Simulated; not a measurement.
**EuAl2Si2: parallel and opposed starts**

A self-consistent run ends on one state, which hangs on the start. Several orders of EuAl2Si2 are therefore started and their energies compared.

Main program and level: unnamed code; PBEsol with U = 7.8 eV on Eu f; plane-wave spin-polarised DFT, collinear, default PAW files, self-consistent single point.

In doubt: couplings from runs with rigid moments are approximate, which bears on exchange couplings and what follows from them.

### Step 1. The structure

Symmetry: P-3m1, No. 164, trigonal system. Conventional cell: a = 4.181 Å, b = 4.181 Å, c = 7.259 Å, α = 90.00°, β = 90.00°, γ = 120.00°. Nearest to Eu lie 6 Si at 3.07 Å. Al has 4 Si at 2.54 to 2.67 Å nearest. Si has 4 Al at 2.54 to 2.67 Å and 3 Eu at 3.07 Å nearest. Farther neighbours are not listed.

### Step 2. Run 1 (ferro +)

The density is converged from the given moments; the state reached depends on that start.

All moments start parallel, the simplest order.

input.yaml

```yaml
crystal:
  lattice:
    - [4.181, 0.0, 0.0]
    - [-2.0905, 3.6208522132, 0.0]
    - [0.0, 0.0, 7.259]
  atoms:
    - { symbol: Eu, position: [0.0, 0.0, 0.0], spin: 7.0 }
    - { symbol: Al, position: [0.3333333333, 0.6666666667, 0.6298] }
    - { symbol: Al, position: [0.6666666667, 0.3333333333, 0.3702] }
    - { symbol: Si, position: [0.3333333333, 0.6666666667, 0.2617] }
    - { symbol: Si, position: [0.6666666667, 0.3333333333, 0.7383] }
magnetization:
  spin_polarized: true
kpoints:
  mp_grid: { grid: [12, 12, 6] }
hamiltonian:
  xc: pbesol
  hubbard:
    sites: [{ species: Eu, l: f, u_eff: 7.8 }]
    projectors: ortho-atomic
scf:
  occupations: { method: fermi_dirac, width: 0.05 }
  lower_state_search: "off"
checkpoint:
  write: ground.run
  compress: false
  write_wavefunctions: false
  write_every: 100000
```

Started as:

```console
$ dft run input.yaml --threads 4 --pin off --max-ram 8192MiB --backend cpu --events-out ev --progress --plain --runs-dir out
```

Numbers of over 12 decimals in the logs are rounded to 6 here.

Log:

```text
Engine: dft, aarch64-unknown-linux-gnu
Pseudopotentials: kind: paw
Pseudopotential: Eu, paw, valence charge 17, recommended cutoff 420 eV (normal), Eu.paw
Pseudopotential: Al, paw, valence charge 3, recommended cutoff 420 eV (normal), Al.paw
Pseudopotential: Si, paw, valence charge 4, recommended cutoff 420 eV (normal), Si.paw
Functional definition: PBEsol
  exchange = pbesol_x
  correlation = pbesol_c
Crystal: 5 atoms, lattice volume = 109.892 Å³
Basis set: ecut = 420 eV, 2071 PW (Γ)
Bands: 24, of which v1, the nominal top of the filled ones, is band 16 counted from 1 (15 counted from 0)
Symmetry: 12 space group operations
Space group: P-3m1 (ITA 164), of the structure as read, at distance tolerance 4.8e-5 Å
Magnetic group: BNS 164.85 (UNI 1315), of the structure as read, at distance tolerance 4.8e-5 Å
k-points: 100 of 864
Non-local potential: Eu, projectors of the file, l = 0: 3, l = 1: 2, l = 2: 2, l = 3: 3
Non-local potential: Al, projectors of the file, l = 0: 2, l = 1: 2, l = 2: 1
Non-local potential: Si, projectors of the file, l = 0: 2, l = 1: 2, l = 2: 2
PAW form: soft (Blöchl's): semilocal exchange-correlation on the pseudo side does not see the compensation charge
PAW frozen core: Eu, regenerated for the run's functional, and the local potential with it (the file was generated under x = pbe(κ = 0.804, μ = 0.219515), c = pbe(β = 0.066725))
PAW frozen core: Al, regenerated for the run's functional, and the local potential with it (the file was generated under x = pbe(κ = 0.804, μ = 0.219515), c = pbe(β = 0.066725))
PAW frozen core: Si, regenerated for the run's functional, and the local potential with it (the file was generated under x = pbe(κ = 0.804, μ = 0.219515), c = pbe(β = 0.066725))
PAW one-centre angular grid: Eu, 590 points (default); XC on 64 Gauss nodes
PAW one-centre angular grid: Al, 110 points (default); XC on 64 Gauss nodes
PAW one-centre angular grid: Si, 110 points (default); XC on 64 Gauss nodes
Initial density: superposition of atomic densities (chi_scale 0.1, normalization cell)
Starting moments: Σ|m| = 7 μB on 1 of 5 sites
Initial wavefunctions: pseudopotential atomic-orbital guess
Functional: x = pbesol(κ = 0.804, μ = 0.123457), c = pbesol(β = 0.046)
SCF iter   1: F=—  HF=-10956.425053 eV  |F-HF|=—  |Δ(HF+E_count)|=         —  Δρ=1.96e-1 (↑1.96e-1 ↓1.48e-1)  dr2=4.41e0  dr2_m=2.96e1  M=7.086 μB ∫|m|=7.553 μB  β_m=1.00  ethr=3.10e-3  ⟨swp⟩=6.8  Hψ=27141  notcnv=0
preconditioner: auto → Kerker (q_TF=auto, 2.209 Å⁻¹)  [metal: Δε(μ)=0.005 eV  Ē_g=9.339 eV  σ=0.050 eV  W_gap=0.03  n_scr=22 (ndim 8)  ℏωp=18.1 eV  f_vac=0.000  D(μ)=0.60/eV (n_scr^D=2)]
spin=Collinear: Kerker preconditioning applied to the charge; magnetization (m = ρ↑ − ρ↓) channel mixes plain (no charge-response kernel on spin).
SCF iter   2: F=—  HF=-10948.324258 eV  |F-HF|=—  |Δ(HF+E_count)|=    8.10e0  Δρ=3.52e-2 (↑3.52e-2 ↓1.89e-2)  dr2=1.61e0  dr2_m=5.56e-1  M=7.029 μB ∫|m|=7.365 μB  β_m=1.00  ethr=3.10e-3  ⟨swp⟩=3.1  Hψ=13208  notcnv=0  defer=333
SCF iter   3: F=—  HF=-10951.512401 eV  |F-HF|=—  |Δ(HF+E_count)|=    3.19e0  Δρ=8.14e-3 (↑8.14e-3 ↓6.77e-3)  dr2=3.99e-1  dr2_m=5.69e-3  M=7.024 μB ∫|m|=7.270 μB  β_m=1.00  ethr=3.10e-3  ⟨swp⟩=3.0  Hψ=10237  notcnv=0  defer=337
SCF iter   4: F=—  HF=-10954.267473 eV  |F-HF|=—  |Δ(HF+E_count)|=    2.76e0  Δρ=5.83e-3 (↑5.83e-3 ↓2.82e-3)  dr2=2.92e-2  dr2_m=1.26e-2  M=7.024 μB ∫|m|=7.233 μB  β_m=0.30  ethr=1.29e-3  ⟨swp⟩=3.4  Hψ=10313  notcnv=0  defer=337
SCF iter   5: F=—  HF=-10956.441938 eV  |F-HF|=—  |Δ(HF+E_count)|=    2.17e0  Δρ=4.73e-3 (↑1.33e-3 ↓4.73e-3)  dr2=2.93e-2  dr2_m=6.37e-3  M=7.026 μB ∫|m|=7.231 μB  β_m=1.00  ethr=9.44e-5  ⟨swp⟩=2.6  Hψ=10948  notcnv=0  defer=312
SCF iter   6: F=—  HF=-10957.200150 eV  |F-HF|=—  |Δ(HF+E_count)|=   7.58e-1  Δρ=4.67e-3 (↑4.67e-3 ↓1.19e-3)  dr2=1.38e-2  dr2_m=8.09e-3  M=7.021 μB ∫|m|=7.207 μB  β_m=0.30  ethr=9.44e-5  ⟨swp⟩=3.4  Hψ=10313  notcnv=0  defer=312
SCF iter   7: F=—  HF=-10957.511246 eV  |F-HF|=—  |Δ(HF+E_count)|=   3.11e-1  Δρ=1.61e-3 (↑1.20e-3 ↓1.61e-3)  dr2=9.17e-4  dr2_m=1.81e-3  M=7.023 μB ∫|m|=7.212 μB  β_m=1.00  ethr=4.45e-5  ⟨swp⟩=2.2  Hψ=9813  notcnv=0  defer=313
SCF iter   8: F=—  HF=-10957.658850 eV  |F-HF|=—  |Δ(HF+E_count)|=   1.48e-1  Δρ=8.35e-4 (↑8.35e-4 ↓4.96e-4)  dr2=1.89e-4  dr2_m=4.31e-4  M=7.024 μB ∫|m|=7.211 μB  β_m=0.30  ethr=2.96e-6  ⟨swp⟩=2.0  Hψ=8486  notcnv=0  defer=313
SCF iter   9: F=—  HF=-10957.720559 eV  |F-HF|=—  |Δ(HF+E_count)|=   6.17e-2  Δρ=6.35e-4 (↑4.34e-4 ↓6.35e-4)  dr2=1.41e-4  dr2_m=2.61e-4  M=7.025 μB ∫|m|=7.212 μB  β_m=1.00  ethr=6.10e-7  ⟨swp⟩=2.5  Hψ=8427  notcnv=0  defer=313
SCF iter  10: F=—  HF=-10957.752206 eV  |F-HF|=—  |Δ(HF+E_count)|=   3.16e-2  Δρ=5.89e-4 (↑5.89e-4 ↓1.67e-4)  dr2=1.51e-4  dr2_m=1.42e-4  M=7.024 μB ∫|m|=7.211 μB  β_m=0.30  ethr=4.55e-7  ⟨swp⟩=2.0  Hψ=8220  notcnv=0  defer=310
Mixer restart at iter 10: flushing history
spin-set hold released at iteration 10 (settled: charge residual and site-moment steps within their bounds): the magnetisation degrees of freedom join the quasi-Newton model from the next iteration; the mixer history was flushed
SCF iter  11: F=—  HF=-10957.766477 eV  |F-HF|=—  |Δ(HF+E_count)|=   1.43e-2  Δρ=2.53e-4 (↑2.21e-4 ↓2.53e-4)  dr2=4.85e-6  dr2_m=5.63e-5  M=7.025 μB ∫|m|=7.211 μB  β_m=0.65  ethr=4.55e-7  ⟨swp⟩=2.0  Hψ=7543  notcnv=0  defer=310
SCF iter  12: F=—  HF=-10957.781553 eV  |F-HF|=—  |Δ(HF+E_count)|=   1.51e-2  Δρ=1.04e-3 (↑1.04e-3 ↓1.07e-4)  dr2=7.86e-4  dr2_m=3.28e-4  M=7.024 μB ∫|m|=7.208 μB  β_m=0.51  ethr=1.56e-8  ⟨swp⟩=3.3  Hψ=12326  notcnv=0  defer=310
SCF iter  13: F=—  HF=-10957.781108 eV  |F-HF|=—  |Δ(HF+E_count)|=   4.44e-4  Δρ=1.83e-4 (↑1.83e-4 ↓1.26e-4)  dr2=2.50e-6  dr2_m=2.41e-5  M=7.024 μB ∫|m|=7.210 μB  β_m=0.75  ethr=1.56e-8  ⟨swp⟩=3.5  Hψ=11052  notcnv=0  defer=310
SCF iter  14: F=—  HF=-10957.781122 eV  |F-HF|=—  |Δ(HF+E_count)|=   1.32e-5  Δρ=5.68e-5 (↑5.68e-5 ↓2.75e-5)  dr2=7.67e-7  dr2_m=1.77e-6  M=7.025 μB ∫|m|=7.210 μB  β_m=0.88  ethr=8.06e-9  ⟨swp⟩=2.1  Hψ=7513  notcnv=0  defer=310
SCF iter  15: F=-10957.781122 eV  HF=-10957.781122 eV  |F-HF|=5.64e-10  |Δ(HF+E_count)|=   3.91e-7  Δρ=1.27e-6 (↑1.27e-6 ↓1.20e-6)  dr2=5.87e-9  dr2_m=8.49e-10  M=7.025 μB ∫|m|=7.210 μB  ethr=3.23e-10  ⟨swp⟩=10.2  Hψ=27471  notcnv=0
SCF 1 converged in 15 iterations: F = -10957.781122 eV  dr2 = 5.87e-9
  greatest PAW one-centre occupation: 1.000 electrons in one spin orbital (limit 2), on the Eu atom at site 0 (counted from 0), in its partial waves of l = 0
SCF converged after 15 iterations
Magnetization: 7.0246 μB (19.0123 up, 11.9877 down)
Absolute magnetization: 7.2102 μB (∫|ρ↑−ρ↓|, with the PAW one-centre terms)
Spin contamination: 0.0225 ħ² per cell (⟨S²⟩ above its minimum at these occupations)
Per-site moments (μB) at R_I (Å): [(6.895135, 1.267101), (-0.0087128, 1.047396), (-0.0087128, 1.047396), (-0.022199, 1.047396), (-0.022199, 1.047396)]
Free energy (F): -10957.781122 eV
Harris-Foulkes:  -10957.781122 eV  (|F-HF|=5.64e-10)
Internal energy: -10957.776641 eV  (E = F + TS)
E sigma→0 (E₀):  -10957.778882 eV
Entropy (-TS):   -0.004481 eV (-0.896 meV/atom)
Fermi energy:    7.807247 eV
--- Per-component energies (eV) ---
  E_band       = -23.207815
  E_kinetic    = 474.706837
  E_local      = -2720.140563  (includes V_loc(G=0)·N_el)
  E_nonlocal   = 555.680615
  E_hartree    = 1142.911216
  E_xc         = -362.378027
  E_vxc        = -352.203889  (∫ρ·V_xc dr)
  E_hubbard    = 0.248834  (on-site DFT+U / exact-exchange correction)
  E_vhub       = -26.617515  (the Hubbard potential's part of the band-sum identity)
  E_paw        = -8198.015364  (= ΣΔE_a)
  E_vpaw       = -240.455441  (= ΣTr[D̂ρ^β])
  E_aug_tail   = 0.000009  (compensation charges beyond the density's cutoff)
  E_ewald      = -1851.478428
  E_core_change = 0.688230  (= ΣΔE_core)
  E_smearing   = -0.004481  (= −TS)
  E_closure    = 0.000000  (closes the sum)
  Σ components = -10957.781122   (vs F -10957.781122, Δ=0.00e0)
Occupation matrices written to <dir>
```

Elapsed: 16 s, on 4 threads of Arm Neoverse V2, shared host; peak memory 0.79 GiB.

Site moment by atom:

```csv
atom,site moment (μB)
Eu1,6.90
Al2,-0.01
Al3,-0.01
Si4,-0.02
Si5,-0.02
```

The run ends ferromagnetic, with moments up to 6.90 μB.

### Step 3. Order 2, typed as antiferro q=(0,1/2,0) +−

Wavevectors q are in fractions of the reciprocal vectors of the first cell as typed.

Opposed moments come next; the k mesh has the same density, so that energies compare.

This order needs a doubled cell of 10 atoms.

input.yaml, the sections that differ from step 2:

```yaml
crystal:
  lattice:
    - [4.181, 0.0, 0.0]
    - [-4.181, 7.2417044264, 0.0]
    - [0.0, 0.0, 7.259]
  atoms:
    - { symbol: Eu, position: [0.0, 0.0, 0.0], spin: 7.0 }
    - { symbol: Eu, position: [0.0, 0.5, 0.0], spin: -7.0 }
    - { symbol: Al, position: [0.3333333333, 0.3333333334, 0.6298] }
    - { symbol: Al, position: [0.3333333333, 0.8333333333, 0.6298] }
    - { symbol: Al, position: [0.6666666667, 0.1666666666, 0.3702] }
    - { symbol: Al, position: [0.6666666667, 0.6666666666, 0.3702] }
    - { symbol: Si, position: [0.3333333333, 0.3333333334, 0.2617] }
    - { symbol: Si, position: [0.3333333333, 0.8333333333, 0.2617] }
    - { symbol: Si, position: [0.6666666667, 0.1666666666, 0.7383] }
    - { symbol: Si, position: [0.6666666667, 0.6666666666, 0.7383] }
kpoints:
  mp_grid: { grid: [12, 6, 6] }
# magnetization, hamiltonian, scf, checkpoint: as in step 2
```

Log:

```text
[...]
Crystal: 10 atoms, lattice volume = 219.785 Å³
Basis set: ecut = 420 eV, 4225 PW (Γ)
Bands: 48, of which v1, the nominal top of the filled ones, is band 31 counted from 1 (30 counted from 0)
Symmetry: 4 space group operations
[...]
k-points: 134 of 432
[...]
Starting moments: Σ|m| = 14 μB on 2 of 10 sites
Starting magnetic order: antiferromagnet; a translation exchanges its spin sublattices: spin-degenerate at every k-point
[...]
WARN: the translation (0, 0.5, 0) carries every atom to within crystal.symmetry.tolerance of an atom of its element with the starting moment reversed, but both spin channels are solved: site 2 translated lies 7.07e-11 (fractional; 3.62e-10 Å) from site 3 (counted from 0 in this solve's list of atoms, which can differ from the deck's where the deck declares a space group, asks for a supercell or sets defects), and one [...]
SCF iter   1: F=—  HF=-21912.974968 eV  |F-HF|=—  |Δ(HF+E_count)|=         —  Δρ=1.74e-1 (↑1.74e-1 ↓1.74e-1)  dr2=8.90e0  dr2_m=5.92e1  M=-0.000 μB ∫|m|=14.912 μB  β_m=1.00  ethr=3.10e-3  ⟨swp⟩=7.5  Hψ=66830  notcnv=0  defer=853
[...]
SCF iter  15: F=-21915.558535 eV  HF=-21915.558535 eV  |F-HF|=2.47e-9  |Δ(HF+E_count)|=   7.94e-7  Δρ=1.10e-6 (↑1.10e-6 ↓1.10e-6)  dr2=6.88e-9  dr2_m=1.38e-9  M=-0.000 μB ∫|m|=14.350 μB  ethr=1.61e-10  ⟨swp⟩=21.3  Hψ=113007  notcnv=0
SCF 1 converged in 15 iterations: F = -21915.558535 eV  dr2 = 6.88e-9
[...]
SCF converged after 15 iterations
Magnetization: -0.0000 μB (31.0000 up, 31.0000 down)
Absolute magnetization: 14.3517 μB (∫|ρ↑−ρ↓|, with the PAW one-centre terms)
[...]
Per-site moments (μB) at R_I (Å): [(6.897640, 1.267101), (-6.897640, 1.267101), (-0.00139392, 1.047396), (0.00139392, 1.047396), (0.00139392, 1.047396), (-0.00139392, 1.047396), (0.00215143, 1.047396), (-0.00215143, 1.047396), (-0.00215143, 1.047396), (0.00215143, 1.047396)]
Free energy (F): -21915.558535 eV
[...]
Internal energy: -21915.550323 eV  (E = F + TS)
E sigma→0 (E₀):  -21915.554429 eV
Entropy (-TS):   -0.008212 eV (-0.821 meV/atom)
Fermi energy:    7.822572 eV
[...]
Occupation matrices written to <dir>
```

Elapsed: 94 s, on 4 threads; peak memory 2.6 GiB; 6.1 min of CPU time.

Site moment by atom:

```csv
atom,site moment (μB)
Eu1,6.90
Eu2,-6.90
Al3,0.00
Al4,0.00
Al5,0.00
Al6,0.00
Si7,0.00
Si8,0.00
Si9,0.00
Si10,0.00
```

The run ends antiferromagnetic, with moments up to 6.90 μB, 0.371 meV an atom above the first run in free energy.

### Step 4. Energies of the orders

Lowest of the starts tried; no proof of the ground state. Ranking, by row:

```csv
typed order,final state,order kept,energy over the lowest (meV an atom),energy (meV a magnetic atom),largest moment (μB),net moment (μB a cell),atoms
ferro +,ferromagnetic,yes,0,0,6.895,7.025,5
"antiferro q=(0,1/2,0) +-",antiferromagnetic,yes,0.371,1.854,6.898,0,10
```

### Step 5. What came out

| Quantity | Value |
| --- | --- |
| lowest state found | ferromagnetic (typed ferro +) |
| largest site moment in that state | 6.90 μB |
| net moment a cell in that state | 7.02 μB |
| next state | antiferromagnetic, 1.85 meV a magnetic atom higher |

Of the runs that finished, the ferromagnetic state from the start «ferro +» lies lowest, with moments up to 6.90 μB, 1.9 meV a magnetic atom below the next, an antiferromagnetic state. The two lowest states lie so close that the mesh, the functional or spin–orbit coupling could swap them. The moments on Eu change by no more than 1 % between the orders, so they keep their size. A coupling run on the lowest state with moments reads a negative rotation (-1.9 meV a cell at q = (0.00, 0.00, -0.50) of its cell, a point of a coarse mesh), so another order, collinear or not, may lie lower; for orders in the ranking the self-consistent energies outweigh this reading.

What this leaves open: Only free energies at a smearing of 0.05 eV are compared; with states at the Fermi level the differences shift at zero width. Only 2 distinct end states were reached, which is no proof of the ground state: further patterns and wavevectors are not in the ranking. The cell is a database entry; whether it is the phase that this substance takes at low temperature was not checked, so the results belong to this structure alone. The program's own search for lower states was off in the run that this rests on. The 4f shell is half filled, so it carries no orbital moment to first order.

[Logs and program files are shortened in this print: banners, set-up blocks, solver, clock and traceback lines can be left out without a mark of their own.]

[Logs are printed without paths, hosts, clocks, repeated set-up lines and the standing remarks that a program may print on its own settings, such as how far it seeks lower states.]

[Hosts, paths, dates, database ids (printed as entryN), source tags and the programs' standing remarks are cut or masked in the printed files.]

[Where a cell is said to come from a database of computed structures, the database is the Materials Project.]
